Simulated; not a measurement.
# Monolayer H-WS2: surface electronic structure, part 3 of 3

Aim: the bands that angle-resolved photoemission would see on monolayer H-WS2, and the vacuum level.

What experiments report for this system:
- Spin–orbit splitting, valence band splitting at K: 0.42 eV (k-resolved PEEM (microARPES), EDC fits; transferred single layer on hBN flake, annealed in UHV). “Imaging microscopic electronic contrasts at the interface of single-layer WS2 with oxide and boron nitride substrates”, 2019, arxiv:1903.10400.
- Band energy, valence band maximum at K above the local valence band maximum at Gamma: 0.2 eV (k-resolved PEEM (microARPES), EDC fits; transferred single layer; same offset found on SiO2, TiO2 and hBN; one value quoted for all three substrates (hBN, SiO2, TiO2); bands strongly broadened on the oxides). “Imaging microscopic electronic contrasts at the interface of single-layer WS2 with oxide and boron nitride substrates”, 2019, arxiv:1903.10400.
- Band energy, valence band maximum at K, binding energy below Fermi level: 1.59 eV (nanoARPES, EDC fit; CVD island on bilayer graphene/SiC; 300 K; Binding energy relative to the Fermi level, dependent on substrate and doping; n-type sample, area also contains bilayer WS2). “Nanoscale patterning of quasiparticle band alignment”, 2019, arxiv:1903.05345.

DFT, PBEsol, plane-wave PAW, default files, scalar-relativistic (the session's first sound run).

So far, gap on the k-mesh (eV): step 3 (relaxation, PBEsol) 1.99; step 4 (layer-resolved bands, DOS and potential, PBEsol) 1.99; step 5 (with spin–orbit coupling, PBEsol spin-orbit) 1.64.

**6. Density and potential on the grid (continued)**

Valence density in the ca plane at fractional y = 0.333, with atoms of S within 0.2 Å of it. It is the smooth field of the valence electrons, not physical close to the nuclei.

Ten even steps from '0' (0.0 e/Å³) to '9' (1.1 e/Å³), each cell a mean:
```
00000000000000003687433468741000000000000000
00000000000000016979632488883000000000000000
00000000000000027828732484494100000000000000
00000000000000015989632489883000000000000000
00000000000000002576433457641000000000000000
00000000000000000123356432210000000000000000
00000000000000000112378421100000000000000000
00000000000000001233355433210000000000000000
```
Columns run along c (18.1 Å), rows up along a (3.1 Å). Atoms in or near the plane, at fractional coordinates: S at (0.59, 0.67), S at (0.41, 0.67).

Electrostatic potential energy in the ca plane at fractional y = 0.333, with atoms of S within 0.2 Å of it. With pseudopotentials it is smooth inside the atoms' cores, unlike the true potential.

Ten even steps from '0' (-35 eV) to '9' (6 eV), each cell a mean:
```
99999999999999998435777763369999999999999999
99999999999999995000588720028999999999999999
99999999999999994010488710117999999999999999
99999999999999996001688730028999999999999999
99999999999999998546776774479999999999999999
99999999999999999888754678899999999999999999
99999999999999999998643578999999999999999999
99999999999999999888755678899999999999999999
```
Columns run along c (18.1 Å; values clipped at the 3rd and 97th percentile), rows up along a (3.1 Å). Atoms in or near the plane, at fractional coordinates: S at (0.59, 0.67), S at (0.41, 0.67).

ELF in the ca plane at fractional y = 0.333, with atoms of S within 0.2 Å of it. It is the smooth field of the valence electrons, not physical close to the nuclei.

Ten even steps from '0' (0.00) to '9' (0.94), each cell a mean:
```
00000000000001478888622478898631000000000000
00000000000014799746732574599862000000000000
00000000000015899604632561299963000000000000
00000000000014799857732575699852000000000000
00000000000001478888522378888520000000000000
00000000000000013454223235542100000000000000
00000000000000000122134212110000000000000000
00000000000000124565222246653100000000000000
```
Columns run along c (18.1 Å), rows up along a (3.1 Å). Atoms in or near the plane, at fractional coordinates: S at (0.59, 0.67), S at (0.41, 0.67).

**7. Spin texture**

This step: DFT, PBEsol, plane-wave PAW, default files, with spin-orbit coupling.

With spinors each state has a spin direction, which spin-resolved photoemission measures; a small grid round the zone centre shows its winding.

input.yaml

```yaml
crystal:
  lattice:
    - [3.1236822711, 0.0, 0.0]
    - [-1.5618411356, 2.7051882001, 0.0]
    - [0.0, 0.0, 18.1272518865]
  atoms:
    - { symbol: S, position: [0.6666666667, 0.3333333333, 0.5868173197] }
    - { symbol: W, position: [0.3333333333, 0.6666666667, 0.500068464] }
    - { symbol: S, position: [0.6666666667, 0.3333333333, 0.4133158603] }
kpoints:
  mp_grid: { grid: [12, 12, 1] }
  band_path:
    path:
      - [-0.0745724, -0.0272954, 0.0]
      - [-0.0559293, -0.036617, 0.0]
      - [-0.0372862, -0.0459385, 0.0]
      - [-0.0186431, -0.0552601, 0.0]
      - [0.0, -0.0645816, 0.0]
      - [0.0186431, -0.0739032, 0.0]
      # [... 73 more points ...]
      - [0.0559293, 0.036617, 0.0]
      - [0.0745724, 0.0272954, 0.0]
    npoints: 1
scf:
  occupations: { method: fermi_dirac, width: 0.02 }
  n_extra_bands: 16
hamiltonian:
  xc: pbesol
  pseudopotentials: { kind: paw_fr }
output:
  forces: true
  write_potential: true
  volumetric_format: []
  fatbands: true
magnetization:
  noncollinear: true
  spin_orbit: true
```

The run is started by

```
$ dft run input.yaml --threads 2 --pin off --max-ram 4096MiB --backend cpu --events-out ev --progress --plain --runs-dir out
```

Run time: 83 s. Hardware: 2 threads of AMD EPYC 7R43, shared host; peak memory 0.86 GiB.

This step gave:

| Property | Result |
| --- | --- |
| free energy | -12053.1679 eV |
| Fermi energy | 1.111 eV |
| gap on the k-mesh | 1.645 eV |
| ionisation potential, upper face | 5.500 eV |
| upper vacuum level less the lowest empty level (Kohn–Sham affinity) | 3.855 eV |
| ionisation potential, lower face | 5.500 eV |

Band 25 along the map's middle row and column:

```
kx (1/Å)  ky (1/Å)  E (eV)   <σx>   <σy>   <σz>
    0.00     -0.15   -0.42  -0.93  -0.11   0.26
    0.00     -0.11   -0.40  -0.44  -0.79  -0.36
    0.00     -0.07   -0.40   0.39  -0.47   0.74
    0.00     -0.04   -0.39   0.45   0.74  -0.43
   -0.15      0.00   -0.42   0.00   0.00   0.95
   -0.11      0.00   -0.40   0.00   0.00   0.95
   -0.07      0.00   -0.40   0.00   0.00   0.94
   -0.04      0.00   -0.39   0.00   0.00   0.94
    0.00      0.00   -0.39  -0.71  -0.66  -0.07
    0.04      0.00   -0.39   0.00   0.00  -0.94
    0.07      0.00   -0.40   0.00   0.00  -0.94
    0.11      0.00   -0.40   0.00   0.00  -0.95
    0.15      0.00   -0.42   0.00   0.00  -0.95
    0.00      0.04   -0.39  -0.93   0.21  -0.20
    0.00      0.07   -0.40   0.03   0.85  -0.46
    0.00      0.11   -0.40  -0.82  -0.47  -0.22
    0.00      0.15   -0.42  -0.57  -0.65   0.44
```

Over the map, band 25 has a mean tangential spin of +0.02, a mean radial spin of +0.01 and a mean |σz| of 0.88, mostly out of the plane. Bands are counted by energy, so a crossing mixes characters, and in degenerate pairs only the sum is defined.

**8. Results**

* ionisation potential: 5.71 eV
* electron affinity (Kohn–Sham): 3.72 eV

In words: The valence top of monolayer H-WS2 lies 5.71 eV below the vacuum and the lowest empty level 3.72 eV without spin–orbit coupling (5.50 and 3.86 eV with it). The gap on the path is indirect, from K to a point between K and Γ; with spin–orbit coupling it is indirect, from K to a point between K and Γ, 1.64 eV. The scalar-relativistic gap is 0.69 eV wider than in the crystal as given, the usual direction, since the bands that disperse along the stacking narrow in few sheets; relaxation of the sheet may add to it. At 1486.7 eV the valence spectrum has its highest listed peaks within 13 eV at 0.8 eV (W 5d), 2.1 eV (W 5d), 3.5 eV (W 5d), 4.4 eV (W 5d) and 12.6 eV (S 3s). The shell named is the one with most of the intensity, cross sections included, not always the one with most states there. With spin-orbit coupling on, the ionisation potential moves from 5.71 to 5.50 eV. Against experiment, the spin–orbit splitting of the valence top at K is 0.41 eV here and 0.42 eV measured (“Imaging microscopic electronic contrasts at the interface of single-layer WS2 with oxide and boron nitride substrates”, 2019, arxiv:1903.10400), alike to 0.05 eV. Against experiment, the valence top at K less that at Γ, with spin–orbit coupling, is 0.39 eV here and 0.20 eV measured (“Imaging microscopic electronic contrasts at the interface of single-layer WS2 with oxide and boron nitride substrates”, 2019, arxiv:1903.10400), 0.19 eV higher in the calculation. The measured sheets lay on substrates, which the free-standing cell leaves out. The affinity uses the Kohn–Sham gap, which is too small, so the true affinity is lower and the true ionisation potential usually higher.

[Logs are printed without paths, hosts, clocks, repeated set-up lines and the standing remarks that a program may print on its own settings, such as how far it seeks lower states.]

[Hosts, paths, dates, database ids (printed as entryN), source tags and the programs' standing remarks are cut or masked in the printed files.]

[Maps of the electrostatic potential energy from the program leave out the sawtooth potential of an applied field or a dipole correction, so their vacuum need not be flat; work functions include it.]
